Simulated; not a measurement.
# The vacancy V_Br in KBr (Fm-3m) at charge −1, part 2 of 2

One charge state (−1) of a vacancy in KBr (Fm-3m), run in a cell of 54 host atoms with 1 Br taken out.

Plane-wave PAW DFT, PBEsol; relaxation and single points of a defect supercell at fixed charge in a uniform background.

So far: Set-up; Relaxing the atoms, PBEsol.

### 3. Single point on the relaxed structure

Level of this step: plane-wave PAW DFT, PBEsol; single point of a charged defect supercell on the structure relaxed with PBEsol; PAW set soft_1.

Defect states can disperse in a cell of this size, so the energy is taken again at a 2×2×2 shifted mesh, on the relaxed structure. This run also reports how far each state near the gap is spread.

The sampling is now a 2×2×2 shifted mesh.

Input file qm1.point/input.yaml:

```yaml
crystal:
  checkpoint: "../qm1.relax.run"
  host: checkpoint
total_charge: -1
basis:
  ecutwfc: 420
  xc_grid: 2
hamiltonian:
  xc: pbesol
  pseudopotentials: { kind: paw, paw: { folder: soft_1 }, xc_functional: pbe }
kpoints:
  mp_grid: { grid: [2, 2, 2], shift: [0.5, 0.5, 0.5] }
scf:
  occupations: { method: fermi_dirac, width: 0.01 }
  max_iter: 60
output:
  forces: true
  eigenvalues: true
  charged_corrections:
    epsilon: 2.62
    static_epsilon: 5.31
    defect_position: [0.5, 0.5, 0.5]
  eigenstates: { localisation: true }
  populations: true
  band_densities: [{ bands: [v1, v1] }, { bands: [c1, c1] }]
  write_density: true
  write_potential: true
  volumetric_format: npy
  elf: true
checkpoint:
  read: "../qm1.relax.run"
  write: "../qm1.point.run"
  compress: false
  write_wavefunctions: false
  write_every: 100000
```

The run is started by

```sh
dft run input.yaml --threads 4 --pin off --max-ram 15073MiB --backend cpu --events-out ev --progress --plain --runs-dir out
```

Numbers of over 12 decimals in the logs are rounded to 6 here.

Log:

```text
[...]
crystal.checkpoint: the structure is that of <dir>, a `relax` run, at its step 3: its result, under pbesol at a charge of -1 e; 53 atoms read, 0 with a starting moment; crystal.structure_sha256 for this input is
[...]
Crystal: 53 atoms, lattice volume = 1896.768 Å³
Basis set: ecut = 420 eV, 37117 PW (Γ), exchange–correlation on 192×192×192 points (8 copies of the dense FFT grid, shifted against one another)
Bands: 266, of which v1, the nominal top of the filled ones, is band 213 counted from 1 (212 counted from 0)
Symmetry: 1 space group operations
[...]
k-points: 4 of 8 (time reversal used)
[...]
Stability of the state it starts from, as read at its close in the unpolarized treatment: not read negative (Ritz values of 1 − χ₀K, real part plus size of imaginary part, from 0.99 to 1.7, by its mixing steps under no symmetry)
[...]
iter 1 solved again at ethr=3.77e-5 eV; its pass at ethr=3.10e-3 eV (dr2=1.61e-1 eV) is discarded
[...]
SCF iter   7: F=-112166.126227 eV  HF=-112166.126227 eV  |F-HF|=2.04e-9  |Δ(HF+E_count)|=   9.87e-8  Δρ=4.74e-7  dr2=6.99e-9  ethr=2.35e-11  ⟨swp⟩=8.0  Hψ=5976  notcnv=0
SCF 1 converged in 7 iterations: F = -112166.126227 eV  dr2 = 6.99e-9
[...]
SCF converged after 7 iterations
Free energy (F): -112166.126227 eV
[...]
Internal energy: -112166.126227 eV  (E = F + TS)
E sigma→0 (E₀):  -112166.126227 eV
Fermi energy:    5.679110 eV
[...]
--- Forces (eV/Å), atoms counted from 1 ---
  atom   1  K     -0.00084356    -0.00116169     0.00044615
  atom   2  Br    -0.00174677    -0.00147963    -0.00308328
  [... 19 atoms left out ...]
  atom  22  Br    -0.03348960     0.00045763    -0.03466416
  [... 3 atoms left out ...]
  atom  26  Br    -0.03365288    -0.03235865     0.00378319
  [... 1 atom left out ...]
  atom  28  K      0.00033145     0.00137423     0.06818805
  [... 3 atoms left out ...]
  atom  32  K     -0.00174186     0.07108895    -0.00155080
  [... 1 atom left out ...]
  atom  34  K     -0.06949844    -0.00236575     0.00107969
  [... 4 atoms left out ...]
  atom  39  Br    -0.03536586     0.03857970    -0.00004352
  [... 4 atoms left out ...]
  atom  44  K      0.06810116    -0.00277323    -0.00224840
  atom  45  Br    -0.00189353     0.03123787     0.03495756
  atom  46  K     -0.00130965    -0.07078175    -0.00105188
  [... 3 atoms left out ...]
  atom  50  K     -0.00026127     0.00143158    -0.07036782
  [... 3 atoms left out ...]
  max |Σ_I F_I| component: 5.81e-7 eV/Å
--- Charged-cell corrections in eV (Makov–Payne, q = -1.000 e, ε = 2.620 of the electrons, 5.310 with the ions) ---
[...]
E_corr1          = +0.641193  (monopole, q²α_M/2εL)
  F Makov-Payne    = n/a  (the rows are of the electrons' constant alone; dft place-levels tells what screens the charge)
[...]
--- Band table (eV) ---
[...]
[... further k-points left out ...]
--- Löwdin populations: 53 sites ---
  site symbol       q [e]
     0      K      8.2966
     1     Br      7.6669
  [... 19 atoms left out ...]
    21     Br      7.6741
  [... 3 atoms left out ...]
    25     Br      7.6741
  [... 1 atom left out ...]
    27      K      8.4505
  [... 3 atoms left out ...]
    31      K      8.4499
  [... 1 atom left out ...]
    33      K      8.4502
  [... 4 atoms left out ...]
    38     Br      7.6743
  [... 4 atoms left out ...]
    43      K      8.4506
    44     Br      7.6741
    45      K      8.4500
  [... 3 atoms left out ...]
    49      K      8.4506
  [... 3 atoms left out ...]
  spilling = 0.003879 (of n_electrons = 426.000000)
--- Band densities, each state counted as filled ---
  window                                       electrons  max residual (eV)  cut levels
  bands: [v1, v1]                               2.000000             1.6e-9           0
  bands: [c1, c1]                               2.000000             2.5e-4           0
```

It took 2.8 min on 4 threads of Arm Neoverse V1, shared host; peak memory 8.1 GiB.

Under PBEsol at a 2×2×2 shifted mesh the largest force component on this structure is 0.07 eV/Å.

From eigenstates.tsv, first k-point; energies on the run's zero. The participation number counts the atoms that a state is spread over, of 53; bands count from 0.

| spin | band | energy (eV) | occupation | participation | largest share on | share |
| --- | --- | --- | --- | --- | --- | --- |
| both | 207 | 0.798 | 2.00 | 19.9 | Br26 | 0.10 |
| both | 208 | 0.798 | 2.00 | 19.8 | Br45 | 0.11 |
| both | 209 | 0.858 | 2.00 | 28.0 | Br24 | 0.05 |
| both | 210 | 0.943 | 2.00 | 27.7 | Br22 | 0.05 |
| both | 211 | 0.943 | 2.00 | 27.7 | Br26 | 0.05 |
| both | 212 | 5.172 | 2.00 | 22.1 | K28 | 0.08 |
| both | 213 | 5.957 | 0.00 | 28.5 | K28 | 0.07 |
| both | 214 | 6.597 | 0.00 | 49.5 | Br2 | 0.03 |
| both | 215 | 6.858 | 0.00 | 29.4 | K50 | 0.08 |
| both | 216 | 6.858 | 0.00 | 29.4 | K44 | 0.07 |
| both | 217 | 6.949 | 0.00 | 51.3 | K1 | 0.03 |

Under PBEsol at the first k-point of a 2×2×2 shifted mesh, the highest filled state is spread over 22 of 53 atoms, and the lowest empty one, 0.78 eV above it, is spread over 28 of 53 atoms.

Löwdin populations of the atoms near the centre, and their excess over far atoms of the same element, which can also hold differences between inequivalent host sites (the log counts sites from 0):

| atom | distance from the centre (Å) | electrons | excess |
| --- | --- | --- | --- |
| K44 | 3.22 | 8.451 | 0.156 |
| K50 | 3.23 | 8.451 | 0.156 |
| K28 | 3.23 | 8.450 | 0.156 |
| K46 | 3.23 | 8.450 | 0.155 |
| K32 | 3.23 | 8.450 | 0.155 |
| K34 | 3.23 | 8.450 | 0.156 |
| Br39 | 4.65 | 7.674 | 0.006 |
| Br22 | 4.65 | 7.674 | 0.006 |

Smooth density of the highest filled band in the ac plane at fractional y = 0.500, through the centre, with atoms of Br within 0.45 Å of it.

Ten steps, logarithmic in the rise over the least value, from '0' (0.01 × 1e-2 Å⁻³) to '9' (2.92 × 1e-2 Å⁻³), each cell a mean:
```
333322111111112223333332221110011112222
233332111111111112333332211100000011122
223343210011210012233322221001222100112
122122045201221024422211221100221220011
111003567511333213566530111110122231001
111101355412445443245530011111001221001
111111111134566666543211111111110000001
111112223456677787776544322211111111111
211111234556788888888776543211111222222
222000013456788999999887654200101222222
333223542256789999999998875413542223333
333332366235788999999999887532663233333
333333246513578899999999987652366333333
333332124312467889999999988764213321223
222222110001345678899999988765431000122
111111111111234556788888887765432211111
111111111111222234566777776654322221111
100000000111111002223456655431221011111
100022210011111025664223444303565300111
110022122001111113456521233202664320111
111002223200112222232430012210242232222
221100111100112223333210011111001234332
222111000000112223333322111111111223333
322221111111112223333332211111111222333
```
Columns run along a (13.9 Å), rows up along c (13.9 Å). Atoms in or near the plane, at fractional coordinates: Br at (0.17, 0.17), Br at (0.16, 0.50), Br at (0.16, 0.84), Br at (0.50, 0.17), Br at (0.50, 0.84), Br at (0.83, 0.16), Br at (0.83, 0.50), Br at (0.83, 0.83).

Smooth density of the lowest empty band in the ac plane at fractional y = 0.500, through the centre, with atoms of Br within 0.45 Å of it.

Ten steps, logarithmic in the rise over the least value, from '0' (0.09 × 1e-3 Å⁻³) to '9' (9.15 × 1e-3 Å⁻³), each cell a mean:
```
555444555555543221112233444444445555565
544443234555543124442233444321222345565
543578753345543246777423444312677523555
543477566334444246746742344431665773245
554246666413454324654552344443356676135
555433443124555543133332234444323554124
555554433345666665532111234444443321234
445555444566777877765432223344444444444
433333444567788888887764322233334444444
321133323456789999999876542112233333343
212577652246788999999988764202456642233
212587455124678999999999876420453776212
222367655302467899999999987641256687412
333224554311346788999999988764224665312
344443332222224567889999988765433322123
444444444333322345678888887765544444444
444334444444332222456677777665444455555
442111234444433211113455666543122345555
541366542344443234444224455430455533455
542377565234443236526642344432565674345
554237777403444325777763344543367787335
555532466302444432467652244554324676434
566554322223444433222211244555543333445
555555555444444333222223344555555555555
```
Columns run along a (13.9 Å), rows up along c (13.9 Å). Atoms in or near the plane, at fractional coordinates: Br at (0.17, 0.17), Br at (0.16, 0.50), Br at (0.16, 0.84), Br at (0.50, 0.17), Br at (0.50, 0.84), Br at (0.83, 0.16), Br at (0.83, 0.50), Br at (0.83, 0.83).

Electrostatic potential energy in the ac plane at fractional y = 0.500, through the centre, with atoms of Br within 0.45 Å of it. With pseudopotentials it is smooth inside the atoms' cores, unlike the true potential.

Values in eV, 13 rows by 16 columns, each cell a mean:
```
  7   5   5   7   6   7   6   5   7   7   7   7   5   6   7   7
  7  -8 -38  -8   7   7   2 -34 -22   5   7   6 -21 -31   1   7
  7   3 -32 -32   4   7   6 -17 -42  -3   7   7  -6 -42 -18   6
  6   7   6   4   6   7   7   7   4   5   7   6   7   5   4   7
  7   7   7   7   7   7   7   7   7   7   7   7   7   7   7   7
  7  -3 -17   3   7   7   8   8   8   7   7   6 -10 -13   5   7
  7  -3 -49 -32   5   7   8   8   8   8   7   7 -15 -53 -17   7
  7   7   0  -6   5   7   7   8   8   8   7   7   6  -4  -3   6
  7   7   7   7   7   7   7   7   7   7   7   7   7   7   7   7
  7   3  -1   6   6   7   5  -1   5   7   7   6   1   2   6   6
  7  -7 -51 -23   6   7   3 -41 -37   3   7   6 -23 -48  -8   7
  7   6 -14 -22   4   7   7  -5 -28  -2   7   7   3 -24 -14   6
  7   7   7   6   7   7   7   7   6   6   7   6   7   7   6   7
```
Columns run along a (13.9 Å; values clipped at the 3rd and 97th percentile), rows up along c (13.9 Å). Atoms in or near the plane, at fractional coordinates: Br at (0.17, 0.17), Br at (0.16, 0.50), Br at (0.16, 0.84), Br at (0.50, 0.17), Br at (0.50, 0.84), Br at (0.83, 0.16), Br at (0.83, 0.50), Br at (0.83, 0.83).

From the caveats of place-levels on the PBEsol run of this state at a 2×2×2 shifted mesh, each cut to its opening words:

- charge −1: it parts from the run at its places by a charge that spreads by about 2.3 Å along one vector (2 Å or more is wide), by its potential at epsilon 2.62, taken for [...]
- charge −1: a band-filling correction moves a carrier to the host's band edge, which changes its energy by -0.251 eV
- charge −1: its alignment with the host at atomic sites is doubtful: the cell is too small to show whether the defect's potential has decayed: take a larger one

### 4. Summary of results

| Quantity | Value |
| --- | --- |
| charge | −1 |
| total moment | none, the run has no spin polarisation |
| energy gained in the first finished relaxation of this state as set up | 0.13 eV, from the randomly displaced start |
| largest displacement from the ideal sites | 0.05 Å |
| atoms nearest to the centre | K 3.22, K 3.23, K 3.23, K 3.23, K 3.23, K 3.23 Å |
| highest filled state at the first k-point | spread over 22 of 53 atoms |
| lowest empty state at the first k-point | 0.78 eV above it, spread over 28 of 53 atoms |

What this shows: At charge −1 the cell relaxes by 0.13 eV from its start (a figure that depends in part on that start) in its first finished relaxation; after the last one (PBEsol) atoms stand up to 0.05 Å from the ideal sites; at the first k-point the highest filled state is spread over 22 of 53 atoms and the lowest empty one lies 0.78 eV above it. place-levels (PBEsol) holds charge −1 at 0 μB (lowest) and 2 μB (0.43 eV over the lowest), and puts (0/−1) at 4.43 eV (with band filling) above the valence top, with a gap of 4.34 eV. The energy fell by 0.133 eV from the randomly displaced start; against the sites as typed, K28 ends farthest off, by 0.05 Å, once the mean shift is taken out. Against a neutral run at the same places, place-levels reads the difference in charge as wide (2.33 Å where it is widest against the cell, wide from 1.96 Å); the carrier so read can be that of either run. Under PBEsol at a 2×2×2 shifted mesh, the place-levels run that reads this state adds a band-filling term of -0.25 eV, which it does where it finds carriers beyond a band edge of the host. Limits: PBEsol makes the gap too small and tends to spread out bound carriers.

[Logs are printed without paths, hosts, clocks, repeated set-up lines and the standing remarks that a program may print on its own settings, such as how far it seeks lower states.]

[Hosts, paths, dates, database ids (printed as entryN), source tags and the programs' standing remarks are cut or masked in the printed files.]

[A defect's name tells the site on which it was built; relaxed atoms can leave that site.]

[For some hosts the program warned that the k-mesh of the response run may be too coarse for force constants and the static dielectric constant; such warnings are not shown here.]
